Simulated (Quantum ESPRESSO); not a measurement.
# Bands by layer and vacuum level of monolayer T-VS2, part 4 of 5

Wanted: the bands by layer, the work function or ionisation potential, and valence spectra of monolayer T-VS2.

Quantum ESPRESSO 7.5; DFT, PBEsol, plane waves, ultrasoft GBRV pseudopotentials, scalar-relativistic.

So far, work function, upper face (eV): step 5 (planar potential and vacuum level) 5.62.

## Step 6: Bands by layer

The bands are solved at chosen points on the fixed potential, and their plane-wave coefficients give each state's share by layer.

Contents of bands.in:

```
&control
  calculation = 'bands'
  prefix = 'pes'
  outdir = './tmp'
  pseudo_dir = './pp'
  verbosity = 'high'
/
&system
  ibrav = 0
  nat = 3
  ntyp = 2
  ecutwfc = 40.0
  ecutrho = 200.0
  occupations = 'smearing'
  nbnd = 21
  smearing = 'fd'
  degauss = 0.00367
  nspin = 2
  starting_magnetization(2) = 0.154
/
&electrons
  conv_thr = 3e-09
  mixing_beta = 0.3
  electron_maxstep = 120
  mixing_mode = 'local-TF'
  diago_full_acc = .true.
/
ATOMIC_SPECIES
S 32.0600 s_pbesol_v1.4.uspp.F.UPF
V 50.9415 v_pbesol_v1.4.uspp.F.UPF
CELL_PARAMETERS angstrom
 3.268549810 0.000000000 0.000000000
 -1.634274910 2.830645850 0.000000000
 0.000000000 0.000000000 17.846141430
ATOMIC_POSITIONS crystal
S 0.333333330 0.666666670 0.578994370
V 0.666666670 0.333333330 0.500000000
S 0.000000000 0.000000000 0.421005630
K_POINTS crystal
48
 0.33333333 0.33333333 0.00000000 1
 0.31666667 0.31666667 0.00000000 1
 0.30000000 0.30000000 0.00000000 1
 0.28333333 0.28333333 0.00000000 1
 0.26666667 0.26666667 0.00000000 1
 0.25000000 0.25000000 0.00000000 1
 ! [... 40 more points ...]
 0.36666667 0.26666667 0.00000000 1
 0.35000000 0.30000000 0.00000000 1
```

Command:

```
> OMP_NUM_THREADS=1 mpirun -n 8 pw.x -nk 8 -in bands.in > bands.out
```

Output:

```text
[banner, memory and clock lines left out]
Program PWSCF v.7.5 starts

          URL

     Atomic positions and unit cell read from directory:
     ./tmp/pes.save/

     Message from routine setup:
     using ibrav=0 with symmetry is DISCOURAGED, use correct ibrav instead

     G-vector sticks info

     bravais-lattice index     =            0
     lattice parameter (alat)  =       6.1767  a.u.
     unit-cell volume          =    1114.2473 (a.u.)^3
     number of atoms/cell      =            3
     number of atomic types    =            2
     number of electrons       =        25.00
     number of Kohn-Sham states=           21
     kinetic-energy cutoff     =      40.0000  Ry
     charge density cutoff     =     200.0000  Ry
     Exchange-correlation= SLA  PW   PSX  PSC
                           (   1   4  10   8   0   0   0)

     celldm(1)=   6.176664  celldm(2)=   0.000000  celldm(3)=   0.000000
     celldm(4)=   0.000000  celldm(5)=   0.000000  celldm(6)=   0.000000

     crystal axes: (cart. coord. in units of alat)
               a(1) = (   1.000000   0.000000   0.000000 )
               a(2) = (  -0.500000   0.866025   0.000000 )
               a(3) = (   0.000000   0.000000   5.459957 )

     reciprocal axes: (cart. coord. in units 2 pi/alat)
               b(1) = (  1.000000  0.577351 -0.000000 )
               b(2) = (  0.000000  1.154701  0.000000 )
               b(3) = (  0.000000 -0.000000  0.183152 )

     PseudoPot. # 1 for S  read from file:
     ./pp/s_pbesol_v1.4.uspp.F.UPF
     Pseudo is Ultrasoft + core correction, Zval =  6.0
     Generated by new atomic code, or converted to UPF format
     Using radial grid of  907 points,  6 beta functions with:
                l(1) =   0
                l(2) =   0
                l(3) =   1
                l(4) =   1
                l(5) =   2
                l(6) =   2
     Q(r) pseudized with  8 coefficients,  rinner =    1.300   1.300   1.300
                                                       1.300   1.300

     PseudoPot. # 2 for V  read from file:
     ./pp/v_pbesol_v1.4.uspp.F.UPF
     Pseudo is Ultrasoft + core correction, Zval = 13.0
     Generated by new atomic code, or converted to UPF format
     Using radial grid of  853 points,  6 beta functions with:
                l(1) =   0
                l(2) =   0
                l(3) =   1
                l(4) =   1
                l(5) =   2
                l(6) =   2
     Q(r) pseudized with  8 coefficients,  rinner =    1.100   1.100   1.100
                                                       1.100   1.100

     atomic species   valence    mass     pseudopotential
     S                 6.00    32.06000     S ( 1.00)
     V                13.00    50.94150     V ( 1.00)

     Starting magnetic structure
     atomic species   magnetization
     S               0.000
     V               0.154

     12 Sym. Ops., with inversion, found ( 6 have fractional translation)

                                    s                        frac. trans.

      isym =  1     identity

 cryst.   s( 1) = (     1          0          0      )
                  (     0          1          0      )
                  (     0          0          1      )

 cart.    s( 1) = (  1.0000000  0.0000000  0.0000000 )
                  (  0.0000000  1.0000000  0.0000000 )
                  (  0.0000000  0.0000000  1.0000000 )

      isym =  2     180 deg rotation - cart. axis [1,0,0]

 cryst.   s( 2) = (     1          0          0      )    f =( -0.3333333 )
                  (    -1         -1          0      )       (  0.3333333 )
                  (     0          0         -1      )       (  0.0000000 )

 cart.    s( 2) = (  1.0000000  0.0000000  0.0000000 )    f =( -0.5000000 )
                  (  0.0000000 -1.0000000  0.0000000 )       (  0.2886750 )
                  (  0.0000000  0.0000000 -1.0000000 )       (  0.0000000 )

      isym =  3     120 deg rotation - cryst. axis [0,0,1]

 cryst.   s( 3) = (     0          1          0      )
                  (    -1         -1          0      )
                  (     0          0          1      )

 cart.    s( 3) = ( -0.5000000 -0.8660258  0.0000000 )
                  (  0.8660250 -0.5000000  0.0000000 )
                  (  0.0000000  0.0000000  1.0000000 )

      isym =  4     120 deg rotation - cryst. axis [0,0,-1]

 cryst.   s( 4) = (    -1         -1          0      )
                  (     1          0          0      )
                  (     0          0          1      )

 cart.    s( 4) = ( -0.5000000  0.8660258  0.0000000 )
                  ( -0.8660250 -0.5000000  0.0000000 )
                  (  0.0000000  0.0000000  1.0000000 )

      isym =  5     180 deg rotation - cryst. axis [0,1,0]

 cryst.   s( 5) = (    -1         -1          0      )    f =( -0.3333333 )
                  (     0          1          0      )       (  0.3333333 )
                  (     0          0         -1      )       (  0.0000000 )

 cart.    s( 5) = ( -0.5000000 -0.8660258  0.0000000 )    f =( -0.5000000 )
                  ( -0.8660250  0.5000000  0.0000000 )       (  0.2886750 )
                  (  0.0000000  0.0000000 -1.0000000 )       (  0.0000000 )

      isym =  6     180 deg rotation - cryst. axis [1,1,0]

 cryst.   s( 6) = (     0          1          0      )    f =( -0.3333333 )
                  (     1          0          0      )       (  0.3333333 )
                  (     0          0         -1      )       (  0.0000000 )

 cart.    s( 6) = ( -0.5000000  0.8660258  0.0000000 )    f =( -0.5000000 )
                  (  0.8660250  0.5000000  0.0000000 )       (  0.2886750 )
                  (  0.0000000  0.0000000 -1.0000000 )       (  0.0000000 )

      isym =  7     inversion

 cryst.   s( 7) = (    -1          0          0      )    f =( -0.3333333 )
                  (     0         -1          0      )       (  0.3333333 )
                  (     0          0         -1      )       (  0.0000000 )

 cart.    s( 7) = ( -1.0000000 -0.0000000  0.0000000 )    f =( -0.5000000 )
                  (  0.0000000 -1.0000000  0.0000000 )       (  0.2886750 )
                  (  0.0000000  0.0000000 -1.0000000 )       (  0.0000000 )

      isym =  8     inv. 180 deg rotation - cart. axis [1,0,0]

 cryst.   s( 8) = (    -1          0          0      )
                  (     1          1          0      )
                  (     0          0          1      )

 cart.    s( 8) = ( -1.0000000 -0.0000000  0.0000000 )
                  (  0.0000000  1.0000000  0.0000000 )
                  (  0.0000000  0.0000000  1.0000000 )

      isym =  9     inv. 120 deg rotation - cryst. axis [0,0,1]

 cryst.   s( 9) = (     0         -1          0      )    f =( -0.3333333 )
[...]
k(   14) = (   0.1166667   0.2020727   0.0000000), wk =   0.0208333
        k(   15) = (   0.1000000   0.1732052   0.0000000), wk =   0.0208333
        k(   16) = (   0.0833333   0.1443376   0.0000000), wk =   0.0208333
[...]
cryst. coord.
[...]
k(   41) = (   0.4666667   0.0666667   0.0000000), wk =   0.0208333
        k(   42) = (   0.4500000   0.1000000   0.0000000), wk =   0.0208333
        k(   43) = (   0.4333333   0.1333333   0.0000000), wk =   0.0208333
        k(   44) = (   0.4166667   0.1666667   0.0000000), wk =   0.0208333
        k(   45) = (   0.4000000   0.2000000   0.0000000), wk =   0.0208333
        k(   46) = (   0.3833333   0.2333333   0.0000000), wk =   0.0208333
        k(   47) = (   0.3666667   0.2666667   0.0000000), wk =   0.0208333
        k(   48) = (   0.3500000   0.3000000   0.0000000), wk =   0.0208333

     Dense  grid:    53095 G-vectors     FFT dimensions: (  27,  27, 160)

     Smooth grid:    38199 G-vectors     FFT dimensions: (  27,  27, 135)

     Dynamical RAM for                 wfc:       1.53 MB

     Dynamical RAM for     wfc (w. buffer):       1.53 MB

     Dynamical RAM for           str. fact:       1.62 MB

     Dynamical RAM for           local pot:       0.00 MB

     Dynamical RAM for          nlocal pot:       3.92 MB

     Dynamical RAM for                qrad:       2.27 MB

     Dynamical RAM for          rho,v,vnew:      10.20 MB

     Dynamical RAM for           G-vectors:       3.33 MB

     Dynamical RAM for          h,s,v(r/c):       0.08 MB

     Dynamical RAM for          <psi|beta>:       0.02 MB

     Dynamical RAM for                 psi:       3.05 MB

     Dynamical RAM for                hpsi:       3.05 MB

     Dynamical RAM for                spsi:       3.05 MB

     Dynamical RAM for      wfcinit/wfcrot:       3.06 MB

     Dynamical RAM for           addusdens:      20.56 MB

     Generating pointlists ...
     new r_m :   0.2973 (alat units)  1.8362 (a.u.) for type    1
     new r_m :   0.2973 (alat units)  1.8362 (a.u.) for type    2

     The potential is recalculated from file :
     ./tmp/pes.save/charge-density

     negative rho (up, down):  9.188E-04 1.604E-03
     Starting wfcs are   18 randomized atomic wfcs +    3 random wfcs

     Band Structure Calculation
     Davidson diagonalization with overlap

     Computing kpt #:     1  of    12 on this pool

     Computing kpt #:     2  of    12 on this pool

     Computing kpt #:     3  of    12 on this pool

     Computing kpt #:     4  of    12 on this pool

     Computing kpt #:     5  of    12 on this pool

     Computing kpt #:     6  of    12 on this pool

     Computing kpt #:     7  of    12 on this pool

     Computing kpt #:     8  of    12 on this pool

     Computing kpt #:     9  of    12 on this pool

     Computing kpt #:    10  of    12 on this pool

     Computing kpt #:    11  of    12 on this pool

     Computing kpt #:    12  of    12 on this pool

     ethr =  1.20E-11,  avg # of iterations = 59.9

     End of band structure calculation

 ------ SPIN UP ------------

          k = 0.3333 0.5774 0.0000 (  4776 PWs)   bands (ev):

   -65.9317 -39.9622 -39.9622 -39.7969 -13.1056 -13.1056  -5.8420  -5.8420
    -5.7008  -4.1950  -3.8588  -3.8588  -0.7530  -0.3283  -0.3283   1.5383
     1.5383   6.1899   7.0237   7.0238   8.2895

          k = 0.3167 0.5485 0.0000 (  4760 PWs)   bands (ev):

   -65.9318 -39.9675 -39.9563 -39.7970 -13.1177 -13.1084  -5.9521  -5.8603
    -5.5391  -4.2160  -3.8702  -3.8175  -0.7572  -0.3344  -0.3252   1.4000
     1.6903   6.1948   6.9120   7.0732   8.3854

          k = 0.3000 0.5196 0.0000 (  4770 PWs)   bands (ev):

   -65.9319 -39.9716 -39.9503 -39.7973 -13.1554 -13.1186  -6.0592  -5.8744
    -5.3156  -4.2528  -3.9103  -3.7145  -0.7648  -0.3425  -0.3285   1.2782
     1.8471   6.2178   6.7098   7.1458   8.5994

          k = 0.2833 0.4907 0.0000 (  4756 PWs)   bands (ev):

   -65.9322 -39.9743 -39.9443 -39.7978 -13.2210 -13.1370  -6.1067  -5.8826
    -5.0876  -4.2741  -3.9825  -3.5778  -0.7767  -0.3506  -0.3358   1.1795
     1.9904   6.2643   6.4995   7.2258   8.5169

          k = 0.2667 0.4619 0.0000 (  4764 PWs)   bands (ev):

   -65.9326 -39.9754 -39.9382 -39.7985 -13.3145 -13.1640  -6.0904  -5.8827
    -4.8643  -4.2656  -4.0855  -3.4201  -0.8037  -0.3585  -0.3334   1.1064
     2.1029   6.3213   6.3304   7.2912   8.1260

          k = 0.2500 0.4330 0.0000 (  4748 PWs)   bands (ev):

   -65.9331 -39.9749 -39.9323 -39.7995 -13.4336 -13.1996  -6.0116  -5.8723
    -4.6568  -4.2225  -4.2110  -3.2482  -0.8559  -0.3668  -0.3067   1.0579
     2.1700   6.1904   6.3981   7.2969   7.8106

          k = 0.2333 0.4041 0.0000 (  4758 PWs)   bands (ev):

   -65.9337 -39.9728 -39.9266 -39.8007 -13.5745 -13.2433  -5.8748  -5.8488
    -4.5126  -4.3122  -4.1440  -3.0668  -0.9301  -0.3763  -0.2550   1.0322
     2.1831   6.1029   6.4157   7.2071   7.6257

          k = 0.2167 0.3753 0.0000 (  4754 PWs)   bands (ev):

   -65.9344 -39.9690 -39.9211 -39.8021 -13.7319 -13.2942  -5.8094  -5.6877
    -4.5936  -4.2250  -4.0319  -2.8810  -1.0132  -0.3872  -0.1903   1.0300
     2.1419   6.0357   6.3012   7.1207   7.5079

          k = 0.2000 0.3464 0.0000 (  4750 PWs)   bands (ev):

[...]
2.0546   5.9530   6.0647   6.9907   7.5022

          k = 0.1833 0.3175 0.0000 (  4764 PWs)   bands (ev):

[...]
1.9347   5.7849   5.8260   6.7560   7.4459

          k = 0.1667 0.2887 0.0000 (  4766 PWs)   bands (ev):

[...]
1.7987   5.5041   5.6537   6.4932   7.3558

          k = 0.1500 0.2598 0.0000 (  4764 PWs)   bands (ev):

[...]
1.6644   5.2380   5.4548   6.2366   7.2568

          k = 0.1333 0.2309 0.0000 (  4750 PWs)   bands (ev):

[...]
1.5520   4.9930   5.2498   5.9970   7.1195

          k = 0.1167 0.2021 0.0000 (  4748 PWs)   bands (ev):

[...]
1.6316   4.7720   5.0525   5.7785   6.9402

          k = 0.1000 0.1732 0.0000 (  4739 PWs)   bands (ev):

[...]
1.7842   4.5762   4.8717   5.5829   6.7237

          k = 0.0833 0.1443 0.0000 (  4741 PWs)   bands (ev):

[...]
1.9236   4.4066   4.7126   5.4111   6.4739

[...]
------ SPIN DOWN ----------

[...]
k = 0.4667 0.3464 0.0000 (  4776 PWs)   bands (ev):

[...]
2.6486   5.3530   5.4403   6.8233   7.4572

          k = 0.4500 0.3753 0.0000 (  4774 PWs)   bands (ev):

[...]
2.6069   5.5832   5.6075   7.0963   7.5750

          k = 0.4333 0.4041 0.0000 (  4772 PWs)   bands (ev):

[...]
2.5464   5.7972   5.8353   7.4678   7.7034

          k = 0.4167 0.4330 0.0000 (  4752 PWs)   bands (ev):

[...]
2.4658   5.9779   6.0941   7.6463   7.9066

          k = 0.4000 0.4619 0.0000 (  4746 PWs)   bands (ev):

   -65.3029 -39.3902 -39.3407 -39.1304 -13.2402 -13.1650  -6.4397  -5.7002
    -4.6094  -4.2176  -3.7763  -3.4523  -0.4534   0.1651   0.3393   1.6070
     2.3649   6.1261   6.3564   7.4572   8.3554

          k = 0.3833 0.4907 0.0000 (  4744 PWs)   bands (ev):

   -65.3027 -39.3855 -39.3480 -39.1300 -13.1978 -13.1510  -6.2783  -5.7063
    -4.8914  -4.2208  -3.7918  -3.5480  -0.3241   0.1993   0.2818   1.5739
     2.2447   6.2301   6.6196   7.2885   8.7140

          k = 0.3667 0.5196 0.0000 (  4758 PWs)   bands (ev):

   -65.3025 -39.3803 -39.3554 -39.1296 -13.1612 -13.1389  -6.0986  -5.7176
    -5.1794  -4.2067  -3.7767  -3.6448  -0.2214   0.2188   0.2331   1.6029
     2.1086   6.2877   6.8717   7.1780   8.6521

          k = 0.3500 0.5485 0.0000 (  4768 PWs)   bands (ev):

   -65.3024 -39.3748 -39.3624 -39.1294 -13.1358 -13.1303  -5.9056  -5.7329
    -5.4396  -4.1850  -3.7583  -3.7218  -0.1564   0.2064   0.2214   1.6884
     1.9629   6.3073   7.0750   7.1334   8.4006

     XML data file, pseudopotentials, collected wavefunctions

                                        0.00s GPU  (     874 calls)
```

Run time: 46 s. Hardware: 8 MPI ranks of Arm Neoverse N1, shared host.

A(k,E), total, spin up over k along the path and E. Zero: Fermi level.

Ten even steps from '0' (0.03 eV⁻¹) to '9' (3.45 eV⁻¹), each cell a mean:
```
642112456531113432343211233246
333333332100000133310000012332
011111110000000011100000000110
111122222110001122222222221111
777766566653225666665544456777
555543222358985321112233333455
111123344446764432211111133211
000001112247675323333333310000
000001334672126765422333100000
000123224543334433565433310000
112321244211111131113444463211
664224542111111133222222235666
666775333446665435434455555666
123554421332123322334433344421
133124543210000133452111111231
753455553100000135543333333357
566531111332223321133111112355
011000000011111000002321123310
000000000000000000000123321000
000000000000000000000000000000
000000000000000000000000000000
000000000000000000000000000000
```
Columns: k along the path (Å⁻¹) from 0 to 3.03; rows upwards: E (eV) from -7.7 to 2.86.

A(k,E), total, spin dn over k along the path and E. Zero: Fermi level.

Ten even steps from '_' (0.03 eV⁻¹) to '@' (4.11 eV⁻¹), each cell a mean:
```
==--::....::--++==--..______..--------::..________..------==
....::::::::::....______________......______________........
......::::::::::....__________....::::::::::::::::::::::....
##****++++==--======::......::==++++++====--------==++++****
--========--------==++++==++++==::................::::--==--
______....::--------==**@@##==----::......______..::::..____
__________________..::**++**--....::::------::::::..________
______________....::++::..::==--::..............____________
__________..::--==**==......--++++++==::::::::::..__________
______..::::..::==--::------::--::::--====----::--..________
....::--::..------..__......__..::......::------==++--::....
**++==::--====--::::::::::::::::--==::::::::::::::--==++****
====++****--::--::::==++++++==::::----::--==++++++++++======
....----------....--::..__..::--::..------::........::--::..
::--::....======--..__________..::--====::..________..::--::
##++--==++==------....________..::----------::::::::----==##
--====--::..____..::::::::::::::..____::::............::----
________________________________________..::::....::::::..__
____________________________________________..::::..________
____________________________________________________________
____________________________________________________________
____________________________________________________________
```
Columns: k along the path (Å⁻¹) from 0 to 3.03; rows upwards: E (eV) from -7.7 to 2.86.

A(k,E), top over k along the path and E. Zero: Fermi level.

Values in eV⁻¹, 12 rows by 16 columns, each cell a mean:
```
0.51 0.38 0.38 0.63 0.76 0.45 0.18 0.30 0.56 0.52 0.37 0.17 0.13 0.30 0.44 0.52
0.22 0.24 0.29 0.30 0.30 0.19 0.12 0.15 0.29 0.35 0.23 0.13 0.08 0.10 0.17 0.22
0.34 0.38 0.46 0.54 0.67 0.87 0.84 0.90 0.71 0.47 0.32 0.17 0.09 0.15 0.30 0.34
0.08 0.12 0.17 0.22 0.28 0.52 1.08 0.82 0.40 0.33 0.28 0.24 0.23 0.29 0.17 0.08
0.06 0.07 0.19 0.55 0.76 0.95 0.31 0.65 0.97 0.87 0.56 0.50 0.51 0.17 0.07 0.06
0.21 0.46 0.60 0.52 0.73 0.42 0.50 0.43 0.52 0.40 0.77 0.83 0.78 0.87 0.39 0.20
1.39 1.13 0.96 0.76 0.53 0.39 0.49 0.44 0.44 0.67 0.47 0.63 0.74 0.88 1.24 1.39
0.50 0.79 0.73 0.73 0.42 0.34 0.18 0.26 0.40 0.52 0.72 0.52 0.44 0.49 0.74 0.51
1.22 0.84 0.88 0.69 0.56 0.31 0.18 0.23 0.44 0.68 0.74 0.61 0.60 0.59 0.62 1.17
0.27 0.32 0.14 0.08 0.09 0.24 0.35 0.31 0.15 0.08 0.20 0.47 0.39 0.45 0.52 0.31
0.05 0.05 0.04 0.03 0.03 0.03 0.03 0.03 0.03 0.03 0.04 0.09 0.23 0.17 0.08 0.05
0.02 0.02 0.02 0.02 0.01 0.01 0.01 0.01 0.01 0.01 0.02 0.02 0.03 0.03 0.03 0.02
```
Columns: k along the path (Å⁻¹) from 0 to 3.03; rows upwards: E (eV) from -7.7 to 2.86.

[end of part 4 of 5]

[Logs are printed without paths, hosts, clocks, repeated set-up lines and the standing remarks that a program may print on its own settings, such as how far it seeks lower states.]

[Hosts, paths, dates, database ids (printed as entryN), source tags and the programs' standing remarks are cut or masked in the printed files.]

[Maps of the electrostatic potential energy from the unnamed code leave out the sawtooth potential of an applied field or a dipole correction, so their vacuum need not be flat; work functions include it.]
